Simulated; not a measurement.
**Bands by layer and vacuum level of monolayer T-TiS2**

Aim: the bands that angle-resolved photoemission would see on monolayer T-TiS2, and the vacuum level.

Program: an electronic-structure code. Level of theory: DFT, PBEsol, plane-wave PAW, scalar-relativistic; PAW set soft_1. Results are calculated unless marked as measured.

## 1. Set-up

The cell holds 3 atoms: 2 S and 1 Ti. Cell: a = 3.412 Å, b = 3.412 Å, c = 17.848 Å, α = 90.0°, β = 90.0°, γ = 120.0°. It derives from TiS2. How the cell was made: sheets cut from a layered crystal; 1 sheet; biaxial strain (%): 0. Regions: L1, 1 atom (1 S); L2, 1 atom (1 Ti); L3, 1 atom (1 S). Vacuum lies along c.

## 2. Relaxation

Levels and vacuum steps follow bond lengths, so the atoms are relaxed first. A dispersion term is on.

File input.yaml:

```yaml
crystal:
  lattice:
    - [3.412, 0.0, 0.0]
    - [-1.706, 2.954878678, 0.0]
    - [0.0, 0.0, 17.8475]
  atoms:
    - { symbol: S, position: [0.333333333, 0.666666667, 0.579773077] }
    - { symbol: Ti, position: [0.0, 0.0, 0.5] }
    - { symbol: S, position: [0.666666667, 0.333333333, 0.420226923] }
kpoints:
  mp_grid: { grid: [6, 6, 1] }
scf:
  occupations: { method: fermi_dirac, width: 0.02 }
  n_extra_bands: 8
hamiltonian:
  xc: pbesol
  pseudopotentials: { kind: paw, paw: { folder: soft_1 }, xc_functional: pbe }
  dispersion: d3bj
output:
  forces: true
  write_potential: true
  volumetric_format: []
relax:
  f_tol: 0.03
  max_steps: 45
```

Started as:

```console
dft run input.yaml --threads 4 --pin off --max-ram 11264MiB --backend cpu --events-out ev --progress --plain --runs-dir out
```

Numbers of over 12 decimals in the logs are rounded to 6 here.

Output:

```text
scf.n_extra_bands = 8 over 12 filled bands (N_el = 24.0): the run solves 20 bands
Engine: dft, aarch64-unknown-linux-gnu
Pseudopotentials: kind: paw
Pseudopotential: S, paw, valence charge 6, recommended cutoff 420 eV (normal), soft_1/S.paw
Pseudopotential: Ti, paw, valence charge 12, recommended cutoff 420 eV (normal), soft_1/Ti.paw
Functional definition: PBEsol
  exchange = pbesol_x
  correlation = pbesol_c
Crystal: 3 atoms, lattice volume = 179.939 Å³
Basis set: ecut = 420 eV, 3551 PW (Γ), exchange–correlation on 48×48×240 points (8 copies of the dense FFT grid, shifted against one another)
Bands: 20, of which v1, the nominal top of the filled ones, is band 12 counted from 1 (11 counted from 0)
Symmetry: 12 space group operations
Space group: P-3m1 (ITA 164), of the structure as read, at distance tolerance 5.6e-5 Å
k-points: 7 of 36
Non-local potential: S, projectors of the file, l = 0: 2, l = 1: 2, l = 2: 1
Non-local potential: Ti, projectors of the file, l = 0: 3, l = 1: 2, l = 2: 3, l = 3: 1
PAW form: soft (Blöchl's): semilocal exchange-correlation on the pseudo side does not see the compensation charge
PAW frozen core: S, regenerated for the run's functional, and the local potential with it (the file was generated under x = pbe(κ = 0.804, μ = 0.219515), c = pbe(β = 0.066725))
PAW frozen core: Ti, regenerated for the run's functional, and the local potential with it (the file was generated under x = pbe(κ = 0.804, μ = 0.219515), c = pbe(β = 0.066725))
PAW one-centre angular grid: S, 110 points (default); XC on 64 Gauss nodes
PAW one-centre angular grid: Ti, 590 points (default); XC on 64 Gauss nodes
Initial density: superposition of atomic densities (neutral atoms: chi_scale 0, normalization atom)
Initial wavefunctions: pseudopotential atomic-orbital guess
Functional: x = pbesol(κ = 0.804, μ = 0.123457), c = pbesol(β = 0.046)
SCF iter   1: F=—  HF=-4249.216096 eV  |F-HF|=—  |Δ(HF+E_count)|=         —  Δρ=4.10e-2  dr2=3.86e0  ethr=3.10e-3  ⟨swp⟩=10.3  Hψ=1067  notcnv=0
preconditioner: auto → none  [insulator: Δε(μ)=0.947 eV  Ē_g=9.979 eV  σ=0.020 eV  W_gap=1.00  n_scr=10 (ndim 8)  ℏωp=11.1 eV  f_vac=0.628  D(μ)=0.00/eV (n_scr^D=0)  ε∞_Penn≈2.2]
SCF iter   2: F=—  HF=-4250.077763 eV  |F-HF|=—  |Δ(HF+E_count)|=   8.62e-1  Δρ=8.83e-2  dr2=2.63e1  ethr=3.10e-3  ⟨swp⟩=4.1  Hψ=404  notcnv=0  defer=21  recentre
preconditioner: auto → LDOS  [insulator: Δε(μ)=0.154 eV  Ē_g=8.629 eV  σ=0.020 eV  W_gap=0.55  n_scr=10 (ndim 8)  ℏωp=11.1 eV  f_vac=0.638  D(μ)=4.99/eV (n_scr^D=42)  ε∞_Penn≈2.6  β→1.0]
SCF iter   3: F=—  HF=-4248.557911 eV  |F-HF|=—  |Δ(HF+E_count)|=    1.52e0  Δρ=2.48e-2  dr2=1.41e0  ethr=3.10e-3  ⟨swp⟩=3.3  Hψ=301  notcnv=0  defer=21
SCF iter   4: F=—  HF=-4248.247580 eV  |F-HF|=—  |Δ(HF+E_count)|=   3.10e-1  Δρ=2.50e-3  dr2=1.37e-2  ethr=3.10e-3  ⟨swp⟩=2.6  Hψ=285  notcnv=0  defer=21
SCF iter   5: F=—  HF=-4248.246790 eV  |F-HF|=—  |Δ(HF+E_count)|=   7.91e-4  Δρ=2.08e-3  dr2=1.22e-2  ethr=5.72e-5  ⟨swp⟩=3.7  Hψ=315  notcnv=0  defer=21
SCF iter   6: F=—  HF=-4248.245807 eV  |F-HF|=—  |Δ(HF+E_count)|=   9.83e-4  Δρ=4.66e-4  dr2=2.66e-4  ethr=5.08e-5  ⟨swp⟩=2.0  Hψ=164  notcnv=0  defer=21
SCF iter   7: F=—  HF=-4248.245814 eV  |F-HF|=—  |Δ(HF+E_count)|=   7.45e-6  Δρ=3.83e-4  dr2=2.63e-4  ethr=1.11e-6  ⟨swp⟩=2.6  Hψ=199  notcnv=0  defer=21
SCF iter   8: F=—  HF=-4248.245882 eV  |F-HF|=—  |Δ(HF+E_count)|=   6.83e-5  Δρ=6.44e-4  dr2=1.08e-3  ethr=1.09e-6  ⟨swp⟩=2.0  Hψ=176  notcnv=0  defer=21  recentre
SCF iter   9: F=—  HF=-4248.245773 eV  |F-HF|=—  |Δ(HF+E_count)|=   1.10e-4  Δρ=4.41e-5  dr2=4.45e-6  ethr=1.09e-6  ⟨swp⟩=2.1  Hψ=174  notcnv=0  defer=21
SCF iter  10: F=-4248.245773 eV  HF=-4248.245773 eV  |F-HF|=6.45e-8  |Δ(HF+E_count)|=   2.21e-7  Δρ=5.13e-6  dr2=3.17e-8  ethr=1.85e-8  ⟨swp⟩=12.1  Hψ=968  notcnv=0
SCF 1 converged in 10 iterations: F = -4248.245773 eV  dr2 = 3.17e-8
  greatest PAW one-centre occupation: 0.998 electrons in one spin orbital (limit 2), on the Ti atom at site 1 (counted from 0), in its partial waves of l = 0
relax step   1: F+E_penalty+E_count = -4248.24577262 eV  Δ(F+E_penalty+E_count) = +0.000e0 eV  max|allowed force component| = 3.225e-1 eV/Å  Δτ_max = 0.0000 Å  (10 SCF iters, dr2 threshold 2.25e-5 eV, accepted)
Initial density: handed on by an earlier stage of this run
Initial wavefunctions: those handed on with the density
iter 1 solved again at ethr=1.91e-5 eV; its pass at ethr=3.10e-3 eV (dr2=4.58e-3 eV) is discarded
SCF iter   1: F=—  HF=-4248.256573 eV  |F-HF|=—  |Δ(HF+E_count)|=         —  Δρ=1.12e-3  dr2=5.00e-3  ethr=1.91e-5  ⟨swp⟩=2.0  Hψ=570  notcnv=0  defer=19
preconditioner: auto → LDOS  [insulator: Δε(μ)=0.055 eV  Ē_g=9.233 eV  σ=0.020 eV  W_gap=0.59  n_scr=10 (ndim 8)  ℏωp=11.1 eV  f_vac=0.646  D(μ)=2.16/eV (n_scr^D=8)  ε∞_Penn≈2.4  β→1.0]
SCF iter   2: F=—  HF=-4248.256549 eV  |F-HF|=—  |Δ(HF+E_count)|=   2.33e-5  Δρ=9.18e-4  dr2=4.54e-3  ethr=1.91e-5  ⟨swp⟩=3.9  Hψ=296  notcnv=0  defer=19
SCF iter   3: F=—  HF=-4248.255553 eV  |F-HF|=—  |Δ(HF+E_count)|=   9.97e-4  Δρ=1.61e-4  dr2=6.10e-5  ethr=1.89e-5  ⟨swp⟩=2.1  Hψ=203  notcnv=0  defer=19
SCF iter   4: F=—  HF=-4248.255544 eV  |F-HF|=—  |Δ(HF+E_count)|=   8.71e-6  Δρ=6.19e-5  dr2=7.50e-6  ethr=2.54e-7  ⟨swp⟩=3.6  Hψ=268  notcnv=0  defer=19
SCF iter   5: F=-4248.255545 eV  HF=-4248.255544 eV  |F-HF|=9.33e-7  |Δ(HF+E_count)|=   3.57e-7  Δρ=1.17e-5  dr2=1.90e-7  ethr=2.71e-8  ⟨swp⟩=12.1  Hψ=958  notcnv=0
SCF 2 converged in 5 iterations: F = -4248.255545 eV  dr2 = 1.90e-7
relax step   2: F+E_penalty+E_count = -4248.25554534 eV  Δ(F+E_penalty+E_count) = -9.773e-3 eV  max|allowed force component| = 2.838e-2 eV/Å  Δτ_max = 0.0327 Å  (5 SCF iters, dr2 threshold 6.50e-6 eV, accepted)
iter 1 solved again at ethr=7.94e-10 eV; its pass at ethr=3.10e-3 eV (dr2=1.91e-7 eV) is discarded
SCF iter   1: F=—  HF=-4248.255540 eV  |F-HF|=—  |Δ(HF+E_count)|=         —  Δρ=1.18e-5  dr2=1.90e-7  ethr=7.94e-10  ⟨swp⟩=1.0  Hψ=453  notcnv=0  defer=19
preconditioner: auto → LDOS  [insulator: Δε(μ)=0.056 eV  Ē_g=9.225 eV  σ=0.020 eV  W_gap=0.60  n_scr=10 (ndim 8)  ℏωp=11.1 eV  f_vac=0.645  D(μ)=2.14/eV (n_scr^D=8)  ε∞_Penn≈2.4  β→1.0]
SCF iter   2: F=-4248.255545 eV  HF=-4248.255545 eV  |F-HF|=3.60e-8  |Δ(HF+E_count)|=   5.12e-6  Δρ=4.63e-6  dr2=6.24e-8  ethr=4.17e-10  ⟨swp⟩=8.9  Hψ=921  notcnv=0
SCF 3 converged in 2 iterations: F = -4248.255545 eV  dr2 = 6.24e-8
relax step   3: F+E_penalty+E_count = -4248.25554535 eV  Δ(F+E_penalty+E_count) = -9.433e-9 eV  max|allowed force component| = 2.817e-2 eV/Å  Δτ_max = 0.0000 Å  (2 SCF iters, accepted)
NSCF: frozen V_eff on 7 k-points
the band table was solved once a step of the walk had ended and its energy, with any forces and stress, was formed, with the checks that follow a solve (1382 applications of the Hamiltonian). They found nothing against the state; the energy, forces and stress were not computed again (output.eigenvalues in the input reference)
WARN: The output density's exchange-correlation potential varies sharply where the density is thin. Do not read a vacuum level from v_tot or v_xc, or from such a field of the output density. On a cell that repeats whose density bears no net charge and no dipole along the vacuum's axis use v_es (v_loc + v_h of the components); under efield.dipole_correction with no amplitude use v_es + v_field, which holds any externa [...]
SCF converged after 2 iterations
Free energy (F): -4248.255545 eV
Harris-Foulkes:  -4248.255545 eV  (|F-HF|=3.60e-8)
Internal energy: -4248.252844 eV  (E = F + TS)
E sigma→0 (E₀):  -4248.254195 eV
Entropy (-TS):   -0.002701 eV (-0.900 meV/atom)
Fermi energy:    -1.456927 eV
--- Per-component energies (eV) ---
  E_band       = -437.021421
  E_kinetic    = 489.619222
  E_local      = -10725.331544  (includes V_loc(G=0)·N_el)
  E_nonlocal   = 129.572084
  E_hartree    = 5084.804466
  E_xc         = -291.297107
  E_vxc        = -310.107686  (∫ρ·V_xc dr)
  E_paw        = -2200.310092  (= ΣΔE_a)
  E_vpaw       = -190.371369  (= ΣTr[D̂ρ^β])
  E_aug_tail   = -0.000074  (compensation charges beyond the density's cutoff)
  E_ewald      = 3265.042954
  E_disp       = -0.616038  (pairwise vdW)
  E_core_change = 0.263283  (= ΣΔE_core)
  E_smearing   = -0.002701  (= −TS)
  E_closure    = -0.000000  (closes the sum)
  Σ components = -4248.255545   (vs F -4248.255545, Δ=0.00e0)
--- Forces (eV/Å), atoms counted from 1 ---
  atom   1  S      0.00000000    -0.00000000     0.02816959
  atom   2  Ti     0.00000000     0.00000000     0.00000000
  atom   3  S      0.00000000     0.00000000    -0.02816959
  max |Σ_I F_I| component: 1.85e-17 eV/Å
--- Band table (eV; the first three rows and the last of 7) ---
  k-point 0: bands = [... 8 lower, -4.3947, -2.8439, -1.4799, -1.4799, -1.1063, -1.1063, -0.3646, 2.2584, ... 4 higher]
  k-point 1: bands = [... 8 lower, -4.2840, -3.3348, -2.4054, -2.3803, -0.9623, -0.2587, 0.0593, 1.4865, ... 4 higher]
  k-point 2: bands = [... 8 lower, -4.7416, -4.2144, -2.9271, -2.8798, -1.2809, 0.0043, 0.3202, 1.9200, ... 4 higher]
  k-point 6: bands = [... 8 lower, -5.5988, -4.1373, -3.8796, -3.8796, -0.4649, 0.1259, 0.1259, 1.7886, ... 4 higher]
--- Relaxed structure (3 steps of the walk, 3 accepted, 0 SCFs on fresh bases) ---
  F+E_penalty+E_count = -4248.25554535 eV   max|allowed force component| = 2.817e-2 eV/Å
  atoms:
    - { symbol: S, position: [0.333333, 0.666667, 0.577940] }
    - { symbol: Ti, position: [0, 0, 0.5] }
    - { symbol: S, position: [0.666667, 0.333333, 0.422060] }
```

Elapsed: 1.8 s, on 4 threads of Arm Neoverse V2, shared host; peak memory 0.41 GiB; 4.6 s of CPU time.

Step by step:

```
step  energy less that of the first step (eV)  largest force component (eV/Å)
   1                                   0.0000                          0.3225
   2                                  -0.0098                          0.0284
   3                                  -0.0098                          0.0282
```

The run keeps the 12 symmetry operations that it works with, so distortions that break them were not tested.

The atoms that moved most (Å):

```
atom     dx     dy      dz  length
  S3  0.000  0.000   0.033   0.033
  S1  0.000  0.000  -0.033   0.033
```

The relaxed structure:

```cif
data_structure
_symmetry_space_group_name_H-M 'P 1'
_symmetry_Int_Tables_number 1
_cell_length_a 3.4120
_cell_length_b 3.4120
_cell_length_c 17.8475
_cell_angle_alpha 90.000
_cell_angle_beta 90.000
_cell_angle_gamma 120.000
_cell_volume 179.94
loop_
_atom_site_label
_atom_site_type_symbol
_atom_site_fract_x
_atom_site_fract_y
_atom_site_fract_z
_atom_site_occupancy
S1 S 0.33333 0.66667 0.57794 1
Ti2 Ti 0.00000 0.00000 0.50000 1
S3 S 0.66667 0.33333 0.42206 1
```

A gap read on the k-mesh alone can miss the band edges.

This step gave:

- free energy: -4248.2555 eV
- energy at zero smearing: -4248.2542 eV
- smearing term TS: 0.002701 eV
- Fermi energy: -1.457 eV
- symmetry operations: 12
- gap on the k-mesh: 0.05618 eV
- ionisation potential, upper face: 5.790 eV
- upper vacuum level less the lowest empty level (Kohn–Sham affinity): 5.734 eV
- ionisation potential, lower face: 5.790 eV

The relaxation ends 3.3 meV an atom lower, with a largest force component of 0.028 eV/Å.

## 3. Layer-resolved bands, DOS and potential

The main run: bands along the zone's path, the projected DOS and the planar potential.

File input.yaml:

```yaml
crystal:
  lattice:
    - [3.4120000002, 0.0, 0.0]
    - [-1.7060000001, 2.9548786779, 0.0]
    - [0.0, 0.0, 17.8475]
  atoms:
    - { symbol: S, position: [0.3333333333, 0.6666666667, 0.5779397401] }
    - { symbol: Ti, position: [0.0, 0.0, 0.5] }
    - { symbol: S, position: [0.6666666667, 0.3333333333, 0.4220602599] }
kpoints:
  mp_grid: { grid: [12, 12, 1] }
scf:
  occupations: { method: fermi_dirac, width: 0.02 }
  n_extra_bands: 8
hamiltonian:
  xc: pbesol
  pseudopotentials: { kind: paw, paw: { folder: soft_1 }, xc_functional: pbe }
output:
  forces: true
  write_potential: true
  volumetric_format: []
  dos:
    projected: true
    de: 0.05
    e_range: [-30, 12]
    method: { smearing: { sigma: 0.12, scheme: gaussian } }
  eigenstates:
    kpoints:
      - [0.33333333, 0.33333333, 0.0]
      - [0.31666667, 0.31666667, 0.0]
      - [0.3, 0.3, 0.0]
      - [0.28333333, 0.28333333, 0.0]
      - [0.26666667, 0.26666667, 0.0]
      - [0.25, 0.25, 0.0]
      # [... 40 more points ...]
      - [0.36666667, 0.26666667, 0.0]
      - [0.35, 0.3, 0.0]
    e_range: [-8.0, 6.0]
    unfold:
      supercell_matrix: [[1, 0, 0], [0, 1, 0], [0, 0, 1]]
      layers:
        axis: 3
        edges: [0.197939, 0.441545, 0.466382, 0.533618, 0.558455, 0.802061]
```

Output:

```text
[...]
Crystal: 3 atoms, lattice volume = 179.939 Å³
Basis set: ecut = 420 eV, 3551 PW (Γ), exchange–correlation on 48×48×240 points (8 copies of the dense FFT grid, shifted against one another)
Bands: 20, of which v1, the nominal top of the filled ones, is band 12 counted from 1 (11 counted from 0)
Symmetry: 12 space group operations
[...]
k-points: 19 of 144
[...]
SCF iter   1: F=—  HF=-4248.625505 eV  |F-HF|=—  |Δ(HF+E_count)|=         —  Δρ=4.04e-2  dr2=3.71e0  ethr=3.10e-3  ⟨swp⟩=11.0  Hψ=3023  notcnv=0
[...]
SCF iter   8: F=-4247.668365 eV  HF=-4247.668365 eV  |F-HF|=1.22e-8  |Δ(HF+E_count)|=   1.60e-7  Δρ=2.68e-6  dr2=8.80e-9  ethr=4.17e-10  ⟨swp⟩=20.1  Hψ=3824  notcnv=0
SCF 1 converged in 8 iterations: F = -4247.668365 eV  dr2 = 8.80e-9
[...]
NSCF: frozen V_eff on 48 k-points
WARN: The input density's exchange-correlation potential varies sharply where the density is thin. Do not read a vacuum level from v_tot or v_xc, or from such a field of the output density. On a cell that repeats whose density bears no net charge and no dipole along the vacuum's axis use v_es (v_loc + v_h of the components); under efield.dipole_correction with no amplitude use v_es + v_field, which holds any external [...]
SCF converged after 8 iterations
Free energy (F): -4247.668365 eV
[...]
Internal energy: -4247.667650 eV  (E = F + TS)
E sigma→0 (E₀):  -4247.668008 eV
Entropy (-TS):   -0.000715 eV (-0.238 meV/atom)
Fermi energy:    -1.455801 eV
[...]
--- Forces (eV/Å), atoms counted from 1 ---
  atom   1  S      0.00000000    -0.00000000     0.06077994
  atom   2  Ti     0.00000000     0.00000000     0.00000000
  atom   3  S     -0.00000000     0.00000000    -0.06077994
  max |Σ_I F_I| component: 1.85e-17 eV/Å
--- Band table (eV; the first three rows and the last of 19) ---
  k-point 0: bands = [... 8 lower, -4.3903, -2.8456, -1.4818, -1.4818, -1.0943, -1.0943, -0.3534, 2.2639, ... 4 higher]
  k-point 1: bands = [... 8 lower, -4.3579, -2.6411, -2.2039, -1.9057, -0.9009, -0.6847, -0.1977, 1.9437, ... 4 higher]
  k-point 2: bands = [... 8 lower, -4.2798, -3.3332, -2.4029, -2.3819, -0.9520, -0.2505, 0.0693, 1.4938, ... 4 higher]
  k-point 18: bands = [... 8 lower, -5.5976, -4.1374, -3.8785, -3.8785, -0.4512, 0.1361, 0.1361, 1.7979, ... 4 higher]
```

It took 2.5 s on 4 threads; peak memory 0.47 GiB.

This step gave:

| Quantity | Value |
| --- | --- |
| free energy | -4247.6684 eV |
| energy at zero smearing | -4247.6680 eV |
| smearing term TS | 7.15e-4 eV |
| Fermi energy | -1.456 eV |
| gap on the k-mesh | 0.06742 eV |
| zero of energy | valence-band maximum |
| share of occupied states in no projected shell | 0.0096 of the occupied states in the window |
| ionisation potential, upper face | 5.791 eV |
| upper vacuum level less the lowest empty level (Kohn–Sham affinity) | 5.723 eV |
| ionisation potential, lower face | 5.791 eV |

A(k,E), total over k along the path and E. Zero: valence-band maximum.

Ten even steps from '_' (0.02 eV⁻¹) to '@' (3.20 eV⁻¹), each cell a mean:
```
++==----::--++##**==--......::========--....____..::--====++
....::::----::......__________..::::....____________........
::::::::::----::....__________....::::----------::::::::::::
########**++++++++==--::....--==++******++++++++++**########
==++++++++====++++****++==++**++==::::......::::::::::======
........::::----====**%%%%%%**====----::..........----::....
______________......::++@@**::....::::------------..________
____________......::++**--++++--::..............____________
________..::--==++%%##--::::**####**==::........____________
____..::----::--====----------==::--==**##++++====....______
::--==--::::======..............--......::====++**##++==--::
@@%%**++++**++==::::..::::::..::--==--------------==**##%%@@
--==++%%%%++========++######**==--++++==++******######++==--
..::==--::==++----==--......--==--::==++--::........::==--..
**++----==****##++::..______..::==****++==--------------++##
####****++--::..::--------------::::::==--::::::::::::==**##
........____________..........__________::--::..::::----....
__________________________________________..::----::..______
____________________________________________________________
____________________________________________________________
____________________________________________________________
____________________________________________________________
```
Columns: k along the path (Å⁻¹) from 0 to 2.90; rows upwards: E (eV) from -7.67 to 3.27.

[end of part 1 of 2]

[Logs are printed without paths, hosts, clocks, repeated set-up lines and the standing remarks that a program may print on its own settings, such as how far it seeks lower states.]

[Hosts, paths, dates, database ids (printed as entryN), source tags and the programs' standing remarks are cut or masked in the printed files.]

[Maps of the electrostatic potential energy from the program leave out the sawtooth potential of an applied field or a dipole correction, so their vacuum need not be flat; work functions include it.]
